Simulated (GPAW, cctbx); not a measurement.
# Bonding in ScGa3 as X-rays see it

Question: by how much does bonding change the X-ray structure factors of ScGa3, how firmly does DFT give the change, and what does a routine refinement make of it?

**Measured cell.** a = 4.0919 Å, by powder X-ray diffraction (“Type-I superconductivity in ScGa3 and LuGa3 single crystals”, 2012, arxiv:1205.6836).

The structure was built from the Cu3Au structure type, with a starting volume within about 10 % of a database entry's, and then relaxed; it need not be the stable form. All numbers below are calculated, apart from the measured values cited.

**1. Find the equilibrium geometry**

The density hangs on the geometry, so cell and atoms are relaxed first, with the symmetry held. The cutoff is set higher than for the density because stress converges slowly with plane waves.

Settings: GPAW 26.7.0, PBE, 570 eV, 5×5×5 k-points, Fermi–Dirac width 0.1 eV, BFGS to 0.03 eV/Å.

```text
cell
1.0
     4.157075041    0.000000000    0.000000000
     0.000000000    4.157075041    0.000000000
     0.000000000    0.000000000    4.157075041
Sc Ga
1 3
Direct
0.000000000 0.000000000 0.000000000
0.000000000 0.500000000 0.500000000
0.500000000 0.000000000 0.500000000
0.500000000 0.500000000 0.000000000
```

```console
$ OMP_NUM_THREADS=1 mpirun -n 4 gpaw python run.py > gpaw.log
```

```text
BFGS:    0      -15.429317        0.215811
BFGS:    1      -15.431218        0.198680
BFGS:    2      -15.441357        0.009716
cell  4.1169 4.1169 4.1169  90.00 90.00 90.00
volume 69.777 A^3, largest force 0.000 eV/A, largest stress 0.09 GPa
```

After 2 steps the volume has changed by -2.9 % and the energy by -0.012 eV; the largest stress left is 0.09 GPa. It took 18 s on 4 cores of Arm Neoverse N1 (shared host), peak memory 0.69 GiB.

Relaxed structure: Pm-3m (no. 221), a = 4.1169 Å, b = 4.1169 Å, c = 4.1169 Å, α = 90.00°, β = 90.00°, γ = 90.00°.

| atom | mult. | x | y | z |
| --- | --- | --- | --- | --- |
| Ga1 | 3 | 0 | 1/2 | 1/2 |
| Sc1 | 1 | 0 | 0 | 0 |

The relaxed a is +0.6 % from the measured value; the calculation has no thermal expansion or zero-point motion.

**2. The all-electron density**

X-rays see the whole electron density, so the PAW density is rebuilt with its core regions. Subtracting spherical free atoms from the same code cancels the cores and leaves the deformation density Δρ, the part due to bonding.

Settings: PBE, 450 eV, 6×6×6 k-points, Fermi–Dirac width 0.1 eV; primitive cell of 4 atoms.

```console
$ OMP_NUM_THREADS=1 mpirun -n 4 gpaw python run.py > gpaw.log
```

```text
|iter:   1|       0s |  -15.571633 | +0.25 |       |
|iter:   2|       0s |  -15.555403 | -0.97 | -1.16 |
|iter:   3|       1s |  -15.492571 | -1.20 | -1.18 |
...
|iter:  11|       4s |  -15.429301c| -6.67 | -5.81c|
|iter:  12|       5s |  -15.429301c| -7.09 | -6.38c|
|iter:  13|       5s |  -15.429301c| -7.84c| -6.48c|
```

```text
grid (42, 42, 42)  electrons 114.000  moved by bonding 0.586 e
deformation density beyond 0.5 A of the nuclei: max 0.060, min -0.061 e/A^3
atom        x       y       z   Voronoi charge  moment
Ga1    0.0000  0.5000  0.5000     -0.009       0.00
Ga2    0.5000  0.0000  0.5000     -0.009       0.00
Ga3    0.5000  0.5000  0.0000     -0.009       0.00
Sc4    0.0000  0.0000  0.0000      0.027       0.00
mean inner potential of superposed free atoms 20.676 V
total magnetic moment 0.000 muB
```

Deformation density in a plane through the shortest contact of the Ga atom at the origin, in 0.01 e/Å³ (clipped at ±99); x from -1.6 to 4.5 Å, y from 2.4 down to -2.4 Å:

```text
  2   2  -1  -5  -4  -6  -4  -1  -1  -4  -6  -4  -5  -1   2   2
  2   2   1  -1  -2  -3  -2  -1  -1  -2  -3  -2  -1   1   2   2
  1   1   2   2   2   0  -1  -2  -2  -1   0   2   2   2   1   1
  1   1   2   2   1  -1  -1  -2  -2  -1  -1   1   2   2   1   1
  2   2   1  -2  -4  -4  -3  -1  -1  -3  -4  -4  -2   1   2   2
  2   2  -2  -5   .  -5  -4   0   0  -4  -5   .  -5  -2   2   2
  2   1  -4   .   .   .  -3   1   1  -3   .   .   .  -4   1   2
  0   0  -4  -5   .  -5  -1   2   2  -1  -5   .  -5  -4   0   0
 -1  -1  -3  -4  -4  -1   1   2   2   1  -1  -4  -4  -3  -1  -1
 -2  -2  -1   0   1   2   2   1   1   2   2   1   0  -1  -2  -2
 -2  -2  -1   0   2   2   2   1   1   2   2   2   0  -1  -2  -2
 -1  -1  -2  -3  -2   0   1   2   2   1   0  -2  -3  -2  -1  -1
  0  -1  -4  -6  -4  -5   0   2   2   0  -5  -4  -6  -4  -1   0
```

Atoms in or within 0.15 Å of the plane: Ga (0.0, 0.0), Ga (2.9, 0.0) Å. Dots mark points within about 0.45 Å of a nucleus; large values next to them are atomic features.

Hardly any net charge crosses the Voronoi midplanes, which need not mean no transfer: free-atom tails already reach into the neighbours' cells. Along the shortest contact from the Ga atom at the map's origin, Ga–Ga at 2.91 Å, Δρ is +0.02 e/Å³ at the midpoint: little piles up between the atoms, as is usual in a metallic crystal, which this run finds. At the midpoints of other shortest contacts it is +0.01 (Ga–Sc, 2.91 Å) e/Å³. Point values carry grid noise of about 0.01 e/Å³. The run needed 13 iterations, 12 s.

**3. From the density to structure factors**

The Fourier components of Δρ, added to those of the free atoms, give the static X-ray structure factors; the Mott–Bethe relation turns them into the Fourier components V of the potential that fast electrons feel.

```text
static structure factors of the conventional cell: F in electrons, V (Mott-Bethe) in volts
   h  k  l      d  |F| table  |F| free   |F| DFT   change   |V| free  |V| DFT  change %
   0  1  0  4.1169    10.274    10.275    10.156   -0.119     0.306    0.174    -43.2
   0  1  1  2.9111     9.981    10.016    10.078    0.063     0.009    0.044        -
   1  1  1  2.3769    88.525    88.373    88.148   -0.225     9.511    9.594      0.9
   0  2  0  2.0585    84.223    83.960    83.675   -0.285     8.361    8.441      0.9
   0  2  1  1.8411     9.301     9.209     9.155   -0.054     0.176    0.188      6.8
   1  2  1  1.6807     9.092     8.986     8.917   -0.068     0.188    0.201      6.7
   0  2  2  1.4555    71.558    71.278    71.338    0.060     5.946    5.937     -0.1
   1  2  2  1.3723     8.447     8.345     8.369    0.024     0.205    0.202     -1.4
   0  3  0  1.3723     8.447     8.345     8.395    0.050     0.205    0.199     -3.0
   0  3  1  1.3019     8.227     8.132     8.187    0.055     0.208    0.202     -2.9
   1  3  1  1.2413    64.713    64.530    64.595    0.065     5.007    5.000     -0.1
   2  2  2  1.1884    62.768    62.610    62.715    0.105     4.768    4.758     -0.2
   0  3  2  1.1418     7.568     7.490     7.540    0.049     0.215    0.211     -2.0
   1  3  2  1.1003     7.351     7.278     7.320    0.042     0.216    0.213     -1.5
```

The largest X-ray change is -0.28 e on 020, 0.3 % of |F|. For electrons V goes as (Z − F)/g², so a change of F counts against Z − F, which is small at low angle and wherever the atoms' terms cancel: |V| of 010 moves by -43.2 % (0.31 to 0.17 V) against -1.2 % in |F|. The last three rows still change by up to 0.10 e, so the effect has not died out in this range. The tabulated Hartree–Fock atoms differ from the free DFT atoms by up to 0.28 e, so the choice of reference atom matters too.

**4. Which functional?**

The same geometry is run with other functionals, to see whether the bonding signal is larger than the spread between approximations. Free atoms are LDA for LDA and PBE otherwise; meta-GGAs and hybrids keep PBE cores. Any other changed setting is in the row's label.

```csv
run,ΔF 020 (e),ΔF 111 (e),ΔF 010 (e),q(Ga) (e),moved (e),time
PBE,-0.285,-0.225,-0.119,-0.009,0.586,12 s
LDA,-0.269,-0.201,-0.112,-0.011,0.552,11 s
revPBE,-0.284,-0.232,-0.120,-0.009,0.618,12 s
r2SCAN,-0.316,-0.239,-0.089,-0.027,0.641,24 s
PBE 300 eV,-0.286,-0.227,-0.118,-0.009,0.578,9.1 s
PBE 650 eV,-0.285,-0.225,-0.119,-0.009,0.588,14 s
PBE 2×2×2,-0.277,-0.115,-0.167,0.000,0.555,8.4 s
PBE 1×1×1 (unsound),-0.441,-0.229,+0.064,-0.081,0.910,6.5 s
```

At the base's settings ΔF(020) spans -0.316 to -0.269 e, a spread of 16 % of the PBE value; over the three listed reflections the spread is at most 26 %, so the sign holds and the size hangs on the functional. The run marked unsound (k-mesh far too coarse) misses ΔF(020) by 0.156 e. Times are from shared hosts.

**5. What a spherical-atom refinement makes of it**

Routine crystallography fits spherical atoms. To see the bias, intensities are simulated from tabulated atoms plus the DFT change ΔF, so that bonding alone can misfit (2324 reflections of the full sphere, merged to the counts below, to 0.5 Å, 1.5 % proportional noise plus counting noise, assumed isotropic U as listed, Δρ smeared by the mean U) and refined with cctbx over different ranges.

```csv
range,data,R1,GooF,U Ga1 (true 0.0059),U Sc1 (true 0.0067),largest shift (Å),"Δρ max, min (e/Å³)"
all data,86,0.0037,1.04,0.0059,0.0067,0.0000,"0.11, -0.20"
"low resolution, d > 0.84",24,0.0030,1.17,0.0057,0.0067,0.0000,"0.06, -0.09"
"high order, d < 0.75",53,0.0038,0.99,0.0059,0.0067,0.0000,"0.10, -0.14"
"occupancies free, d > 0.7",38,0.0034,1.09,0.0058,0.0066,0.0000,"0.07, -0.10"
```

With all data GooF is 1.04, so at this noise the bonding hardly shows; the top residual peak, near noise level, lies 1.30 Å from Sc and 2.00 Å from Ga. No U is off by more than 3 s.u. at low resolution. Symmetry fixes every coordinate, so the shifts are zero by construction. With Ga1 held at 1 and the scale free, the other occupancies refine to Sc1 0.998(0.002), within three s.u. of full.

**6. Answer**

Bonding moves 0.59 e in the primitive cell of ScGa3 and changes the structure factors of the conventional cell in the table above by at most 0.28 e (020, 0.3 %), and among reflections above 2 % of the strongest by up to 1.2 % (010). The shortest bond, Ga–Ga, has Δρ = +0.02 e/Å³ at its midpoint, with no localised bond charge. At the base's settings ΔF(020) spans -0.316 to -0.269 e, a spread of 16 % of the PBE value; over the three listed reflections the spread is at most 26 %, so the sign holds and the size hangs on the functional. With all data GooF is 1.04, so at this noise the bonding hardly shows. Limits: static density, frozen cores, no spin–orbit coupling.

[Outputs are excerpts: Python notices, other lines and further rows are left out; steps that failed or that the build refused (PBEsol, TPSS) are not shown.]

[Logs are printed without paths, hosts, clocks, repeated set-up lines and the standing remarks that a program may print on its own settings, such as how far it seeks lower states.]
